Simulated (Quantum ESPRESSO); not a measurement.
**E(M) of TiCo3**

Aim: the energy of TiCo3 as a function of the total spin moment of its primitive cell.

Method: PBE; plane waves with GBRV 1.5 PBE potentials, no spin-orbit coupling, in Quantum ESPRESSO 7.5.

Report form: the programs' logs are mostly left out.

## 1. The structure

The structure is cubic, space group Pm-3m (No. 221). The conventional cell has a = 3.571 Å, b = 3.571 Å, c = 3.571 Å, α = 90.00°, β = 90.00°, γ = 90.00°. Nearest to Ti lie 12 Co at 2.53 Å. Co has 4 Ti at 2.53 Å and 8 Co at 2.53 Å nearest. Farther neighbours are not listed.

Coordinates:

```cif
data_structure
_symmetry_space_group_name_H-M 'Pm-3m'
_symmetry_Int_Tables_number 221
_cell_length_a 3.5710
_cell_length_b 3.5710
_cell_length_c 3.5710
_cell_angle_alpha 90.000
_cell_angle_beta 90.000
_cell_angle_gamma 90.000
_cell_volume 45.54
loop_
_atom_site_label
_atom_site_type_symbol
_atom_site_symmetry_multiplicity
_atom_site_Wyckoff_symbol
_atom_site_fract_x
_atom_site_fract_y
_atom_site_fract_z
_atom_site_occupancy
Ti1 Ti 1 a 0.00000 0.00000 0.00000 1
Co1 Co 3 c 0.00000 0.50000 0.50000 1
```

The cell comes from the Crystallography Open Database.

## 2. No moment imposed

The input, pw.in:

```
&CONTROL
  calculation = 'scf'
  prefix = 'pwscf'
  outdir = './tmp'
  pseudo_dir = './pseudo'
  disk_io = 'nowf'
  tprnfor = .true.
  tstress = .true.
/
&SYSTEM
  ibrav = 0
  celldm(1) = 8
  nat = 4
  ntyp = 2
  ecutwfc = 40
  ecutrho = 280
  nbnd = 44
  occupations = 'smearing'
  smearing = 'fd'
  degauss = 0.00734986
  nspin = 2
  starting_magnetization(1) = 0
  starting_magnetization(2) = 0.1176
/
&ELECTRONS
  conv_thr = 8d-09
  electron_maxstep = 150
  mixing_beta = 0.3
/
ATOMIC_SPECIES
Ti     47.8670 ti_pbe_v1.4.uspp.F.UPF
Co     58.9332 co_pbe_v1.2.uspp.F.UPF
CELL_PARAMETERS alat
   0.8435264988798    0.0000000000000    0.0000000000000
   0.0000000000000    0.8435264988798    0.0000000000000
   0.0000000000000    0.0000000000000    0.8435264988798
ATOMIC_POSITIONS crystal
Ti      0.0000000000    0.0000000000    0.0000000000
Co      0.0000000000    0.5000000000    0.5000000000
Co      0.5000000000    0.0000000000    0.5000000000
Co      0.5000000000    0.5000000000    0.0000000000
K_POINTS automatic
8 8 8 0 0 0
```

Started as:

```console
$ OMP_NUM_THREADS=1 mpirun -n 2 pw.x -nk 2 -in pw.in > pw.out
```

Elapsed: 86 s, on 2 MPI ranks of Arm Neoverse V2, shared host; peak memory 0.26 GiB.

Spin moment in the atom's sphere by atom:

| atom | spin moment in the atom's sphere (μB) |
| --- | --- |
| Ti1 | -0.38 |
| Co2 | 1.06 |
| Co3 | 1.06 |
| Co4 | 1.06 |

This step gave:

* smearing term TS: 0.1544 eV
* pressure: 5.603 GPa
* magnetization: 2.541 μB
* absolute magnetization: 3.828 μB
* final state: ferrimagnetic

## 3. Moment fixed at 0 μB

The two spin channels are filled to separate Fermi energies, so that the total moment meets the target. Half of the up one less the down one is the slope dE/dM.

Edit pw.in of step 2 so:

```diff
@@ -16,3 +16,3 @@
   ecutrho = 280
-  nbnd = 44
+  nbnd = 43
   occupations = 'smearing'
@@ -22,3 +22,4 @@
   starting_magnetization(1) = 0
-  starting_magnetization(2) = 0.1176
+  starting_magnetization(2) = 0.0059
+  tot_magnetization = 0
 /
```

Elapsed: 64 s, on 2 MPI ranks; peak memory 0.26 GiB.

Numbers from this step:

```yaml
magnetization: 0 μB
absolute_magnetization: 0 μB
half_the_difference_of_the_two_fermi_energies: 0 meV
largest_moment: 0 μB
```

## 4. Moment fixed at 0.434 μB

Edit pw.in of step 3 so:

```diff
@@ -16,3 +16,3 @@
   ecutrho = 280
-  nbnd = 43
+  nbnd = 44
   occupations = 'smearing'
@@ -22,4 +22,4 @@
   starting_magnetization(1) = 0
-  starting_magnetization(2) = 0.0059
-  tot_magnetization = 0
+  starting_magnetization(2) = 0.0085
+  tot_magnetization = 0.434
 /
```

The job ended after 58 s (2 MPI ranks; peak memory 0.26 GiB).

Spin moment in the atom's sphere by atom:

| atom | spin moment in the atom's sphere (μB) |
| --- | --- |
| Ti1 | -0.068 |
| Co2 | 0.181 |
| Co3 | 0.181 |
| Co4 | 0.181 |

Numbers from this step:

* magnetization: 0.434 μB
* absolute magnetization: 0.66 μB
* half the difference of the two Fermi energies: -6.6 meV

## 5. Moment fixed at 0.868 μB

Edit pw.in of step 4 so:

```diff
@@ -22,4 +22,4 @@
   starting_magnetization(1) = 0
-  starting_magnetization(2) = 0.0085
-  tot_magnetization = 0.434
+  starting_magnetization(2) = 0.017
+  tot_magnetization = 0.868
 /
```

Run time: 57 s. Hardware: 2 MPI ranks; peak memory 0.26 GiB.

Numbers from this step:

```yaml
magnetization: 0.868 μB
absolute_magnetization: 1.321 μB
half_the_difference_of_the_two_fermi_energies: -10 meV
largest_moment: 0.3626 μB
```

## 6. The curve

The runs not shown differ in the target, the start and the number of states alone. The point at 2.54 μB is the free run, entered with slope zero.

The energy over the lowest by total spin moment:

| total spin moment (μB a cell) | energy over the lowest (meV a cell) |
| --- | --- |
| 0.00 | 40.3 |
| 0.43 | 38.8 |
| 0.87 | 35.1 |
| 1.30 | 29.6 |
| 1.74 | 20.3 |
| 2.17 | 7.39 |
| 2.54 | 0 |
| 2.60 | 0.424 |
| 3.04 | 85.2 |
| 3.47 | 316 |
| 3.91 | 571 |
| 4.34 | 840 |

The dE/dM by total spin moment:

| total spin moment (μB a cell) | dE/dM (meV/μB) |
| --- | --- |
| 0.00 | -0.00127 |
| 0.43 | -6.65 |
| 0.87 | -10.00 |
| 1.30 | -16.3 |
| 1.74 | -26.6 |
| 2.17 | -30.0 |
| 2.54 | 0 |
| 2.60 | 14.0 |
| 3.04 | 477 |
| 3.47 | 567 |
| 3.91 | 606 |
| 4.34 | 633 |

Largest site moment against total spin moment:

| total spin moment (μB a cell) | largest site moment (μB) |
| --- | --- |
| 0.00 | 0 |
| 0.43 | 0.181 |
| 0.87 | 0.363 |
| 1.30 | 0.546 |
| 1.74 | 0.730 |
| 2.17 | 0.911 |
| 2.54 | 1.06 |
| 2.60 | 1.08 |
| 3.04 | 1.19 |
| 3.47 | 1.29 |
| 3.91 | 1.39 |
| 4.34 | 1.49 |

## 7. Summary of results

| Property | Result |
| --- | --- |
| moment of the free run | 2.54 μB a cell |
| energy at zero total moment | 40.3 meV a cell over the lowest |
| ΔE/ΔM² from the lowest point to 3.04 and to 2.17 μB | 344 and 54 meV/μB² |

In words: At zero total moment the site moments vanish, so the 40 meV a cell is the energy of forming them. The points show one minimum alone. All runs start parallel; opposed orders may lie lower. Energies are free energies at an electronic temperature of 1160 K, which lowers moments and differences where the moments are itinerant.

[Logs and program files are shortened in this print: banners, set-up blocks, solver, clock and traceback lines can be left out without a mark of their own.]

[Logs are printed without paths, hosts, clocks, repeated set-up lines and the standing remarks that a program may print on its own settings, such as how far it seeks lower states.]

[Hosts, paths, dates, database ids (printed as entryN), source tags and the programs' standing remarks are cut or masked in the printed files.]

[Where a cell is said to come from a database of computed structures, the database is the Materials Project.]
